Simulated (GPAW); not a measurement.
# Dielectric function and optical constants of SnTe, part 2 of 2

Aim: the dielectric function of SnTe, and the optical constants that follow from it. The cell comes from an older database entry, whose edges can differ from later determinations, mostly by under a per cent.

GPAW 26.7.0; DFT, LDA, plane-wave PAW (GPAW data sets), scalar-relativistic, RPA, optical limit.

So far. Step 2 (Ground state): The gap, 0.11 eV, is so small that the occupations stay smeared, and the carriers that the smearing makes get a Drude term.

The database entry behind the starting cell differs from later determinations by our own check (about 0.3 % short), so it need not match the best structure at ambient conditions.

## 4. Dielectric function, RPA (continued)

Some rows of df_x.csv (energy; Re and Im without local fields; Re and Im with them):

```text
0.000000, 97.982886, 0.000000, 94.061197, 0.000000
0.460735, 68.994904, 21.256769, 64.406262, 20.198291
0.943989, 64.591433, 60.210925, 60.544418, 55.188255
1.451455, 9.782917, 88.633873, 12.955555, 82.880360
1.984998, -20.497440, 37.818432, -19.168096, 37.304547
2.546682, -23.122150, 19.178960, -22.272396, 19.533536
3.138794, -12.739226, 8.226943, -12.631097, 8.270550
3.763875, -8.354393, 4.102495, -8.630390, 4.172481
4.424758, -4.003230, 2.581491, -4.523435, 2.470698
5.124608, -0.289562, 2.820351, -1.415738, 2.222108
5.866977, -0.498466, 5.372092, -0.806851, 3.809965
6.655862, -2.396309, 5.341978, -1.523788, 4.058318
7.495775, -3.026848, 3.070633, -2.343689, 2.767878
8.391833, -2.201836, 1.890197, -1.821456, 1.529729
9.349861, -1.837884, 1.352877, -1.347402, 1.345095
10.376517, -1.227079, 0.896565, -0.934450, 0.898817
11.479449, -0.853053, 0.658509, -0.623929, 0.716460
12.667487, -0.490297, 0.521444, -0.316839, 0.531043
13.950874, -0.235711, 0.366061, -0.127296, 0.352974
```

Table of Im ε, E ∥ x by photon energy; read off at these points:

| photon energy (eV) | Im ε, E ∥ x |
| --- | --- |
| 0.5 | 20.9 |
| 1.0 | 59.1 |
| 1.5 | 83.0 |
| 2.0 | 36.9 |
| 2.5 | 22.3 |
| 3.0 | 9.23 |
| 3.5 | 6.47 |
| 4.0 | 3.16 |
| 4.5 | 2.32 |
| 5.0 | 2.17 |
| 5.5 | 3.47 |
| 6.0 | 4.19 |
| 6.5 | 4.27 |
| 7.0 | 3.72 |
| 7.5 | 2.76 |
| 8.0 | 1.93 |
| 8.5 | 1.54 |
| 9.0 | 1.34 |
| 9.5 | 1.16 |
| 10.0 | 1.10 |
| 10.5 | 0.878 |
| 11.0 | 0.763 |
| 11.5 | 0.708 |
| 12.0 | 0.576 |
| 12.5 | 0.542 |
| 13.0 | 0.501 |
| 13.5 | 0.377 |
| 14.0 | 0.338 |
| 14.5 | 0.297 |

Re ε, E ∥ x against photon energy:

| photon energy (eV) | Re ε, E ∥ x |
| --- | --- |
| 0.5 | 63.2 |
| 1.0 | 52.6 |
| 1.5 | 3.01 |
| 2.0 | -19.1 |
| 2.5 | -22.0 |
| 3.0 | -14.2 |
| 3.5 | -9.81 |
| 4.0 | -6.93 |
| 4.5 | -4.19 |
| 5.0 | -2.15 |
| 5.5 | -1.07 |
| 6.0 | -1.09 |
| 6.5 | -1.47 |
| 7.0 | -2.36 |
| 7.5 | -2.35 |
| 8.0 | -2.16 |
| 8.5 | -1.54 |
| 9.0 | -1.50 |
| 9.5 | -1.34 |
| 10.0 | -1.09 |
| 10.5 | -0.871 |
| 11.0 | -0.730 |
| 11.5 | -0.621 |
| 12.0 | -0.484 |
| 12.5 | -0.368 |
| 13.0 | -0.269 |
| 13.5 | -0.220 |
| 14.0 | -0.115 |
| 14.5 | -9.9e-4 |

Values under 1 per cm are given as 1. Absorption coefficient, E ∥ x against photon energy:

| photon energy (eV) | absorption coefficient, E ∥ x (1/cm) |
| --- | --- |
| 0.492 | 64714 |
| 1.010 | 3.8e5 |
| 1.486 | 9.4e5 |
| 1.985 | 1.1e6 |
| 2.508 | 1.3e6 |
| 3.018 | 1.2e6 |
| 3.510 | 1.2e6 |
| 3.980 | 1.1e6 |
| 4.516 | 9.6e5 |
| 4.981 | 8.3e5 |
| 5.515 | 8.6e5 |
| 6.021 | 1.0e6 |
| 6.494 | 1.1e6 |
| 6.985 | 1.3e6 |
| 7.496 | 1.3e6 |
| 8.026 | 1.3e6 |
| 8.516 | 1.2e6 |
| 9.023 | 1.2e6 |
| 9.483 | 1.2e6 |
| 10.026 | 1.2e6 |
| 10.519 | 1.1e6 |
| 11.029 | 1.0e6 |
| 11.479 | 1.0e6 |
| 12.023 | 9.5e5 |
| 12.504 | 9.1e5 |
| 13.000 | 8.5e5 |
| 13.512 | 7.8e5 |
| 14.040 | 6.7e5 |
| 14.493 | 5.7e5 |

Loss function −Im 1/ε at q → 0, E ∥ x against energy loss; read off at these points:

| energy loss (eV) | loss function −Im 1/ε at q → 0, E ∥ x |
| --- | --- |
| 0.50 | 0.00471 |
| 1.00 | 0.00945 |
| 1.50 | 0.0120 |
| 2.00 | 0.0214 |
| 2.50 | 0.0227 |
| 3.00 | 0.0321 |
| 3.50 | 0.0469 |
| 4.00 | 0.0545 |
| 4.50 | 0.101 |
| 5.00 | 0.233 |
| 5.50 | 0.263 |
| 6.00 | 0.224 |
| 6.50 | 0.209 |
| 7.00 | 0.192 |
| 7.50 | 0.210 |
| 8.00 | 0.230 |
| 8.50 | 0.324 |
| 9.00 | 0.332 |
| 9.50 | 0.368 |
| 10.00 | 0.459 |
| 10.50 | 0.574 |
| 11.00 | 0.685 |
| 11.50 | 0.798 |
| 12.00 | 1.02 |
| 12.50 | 1.26 |
| 13.00 | 1.55 |
| 13.50 | 1.98 |
| 14.00 | 2.66 |
| 14.50 | 3.37 |
| 14.68 | 3.51 |

The reflectivity at normal incidence, E ∥ x by photon energy; read off at these points:

photon energy (eV), reflectivity at normal incidence, E ∥ x (%) and a bar from the least value:
```
     0.50       61.5 ####################
     1.00       66.3 #######################
     1.50       73.0 ###########################
     2.00       72.8 ###########################
     2.50       76.4 #############################
     2.62       78.5 ##############################
     3.00       77.0 #############################
     3.50       73.2 ###########################
     4.00       76.0 #############################
     4.50       68.2 ########################
     5.00       50.2 ##############
     5.50       34.4 #####
     6.00       35.3 ######
     6.50       38.2 #######
     7.00       45.5 ###########
     7.50       48.7 #############
     7.67       52.9 ###############
     8.00       52.6 ###############
     8.50       47.6 ############
     9.00       49.8 ##############
     9.50       49.9 ##############
    10.00       45.3 ###########
    10.50       44.7 ###########
    11.00       43.6 ##########
    11.50       41.6 #########
    12.00       41.0 #########
    12.50       37.2 #######
    13.00       33.9 #####
    13.43       38.2 #######
    13.50       37.1 #######
    14.00       32.2 ####
    14.50       25.5
```

Optical constants at common wavelengths, from n + ik = √ε:

| wavelength (nm) | n | k | R (%) | 1/α |
| --- | --- | --- | --- | --- |
| 1550 | 8.44 | 2.549 | 64.7 | 48 nm |
| 800 | 6.00 | 6.552 | 73.9 | 9.7 nm |
| 633 | 3.42 | 5.597 | 73.1 | 9.0 nm |
| 532 | 2.66 | 5.055 | 72.7 | 8.4 nm |
| 450 | 1.44 | 4.406 | 77.3 | 8.1 nm |
| 248 | 0.67 | 1.615 | 50.2 | 12 nm |
| 193 | 1.26 | 1.635 | 35.2 | 9.4 nm |

In reflection the computed colour is light grey: x = 0.308, y = 0.322, luminous reflectivity 73 %.

## 5. Summary of results

```yaml
main_peak_of_the_optical_conductivity_above_1_ev_first_axis: 1.51 eV
```

In words: At this level (LDA, RPA) SnTe is a semimetal or has a tiny gap, with few carriers whose number hangs on mesh and smearing,; it reflects 73 % at 550 nm. In reflection the computed colour is light grey: x = 0.308, y = 0.322, luminous reflectivity 73 %. The carriers' damping of 0.1 eV is typed, not computed; it shapes the response at the lowest energies. Spin-orbit coupling is left out although heavy atoms are present. The sum runs over mesh points, so small or evenly spaced maxima can still be ripples of the mesh. The gap is so small that the smearing puts carriers across it; at a true gap they would be absent, and excitons are missing too. GPAW's carrier term has the form −ωp²/(ω + i·rate)², which damps like twice the rate and fails at low energy, so the curves leave the lowest energies out.

Measured cost of the runs behind these results (GPAW, LDA, SnTe, 2 atoms, cutoff 500 eV), all on 1 thread of Arm Neoverse V1, shared host:

| run | k-mesh | local-field cutoff | wall time |
| --- | --- | --- | --- |
| SCF | 6×6×6 | – | 6.4 s |
| states at fixed density | 18×18×18 | – | 6.6 min |
| dielectric function | 18×18×18 | 50 eV | 63 s |

Each time is that of one step. Some steps read the files of earlier runs, which need not all be listed here.

[Machine, clock and banner lines and Python warnings are left out of the logs.]

[Logs are printed without paths, hosts, clocks, repeated set-up lines and the standing remarks that a program may print on its own settings, such as how far it seeks lower states.]

[Hosts, paths, dates, database ids (printed as entryN), source tags and the programs' standing remarks are cut or masked in the printed files.]
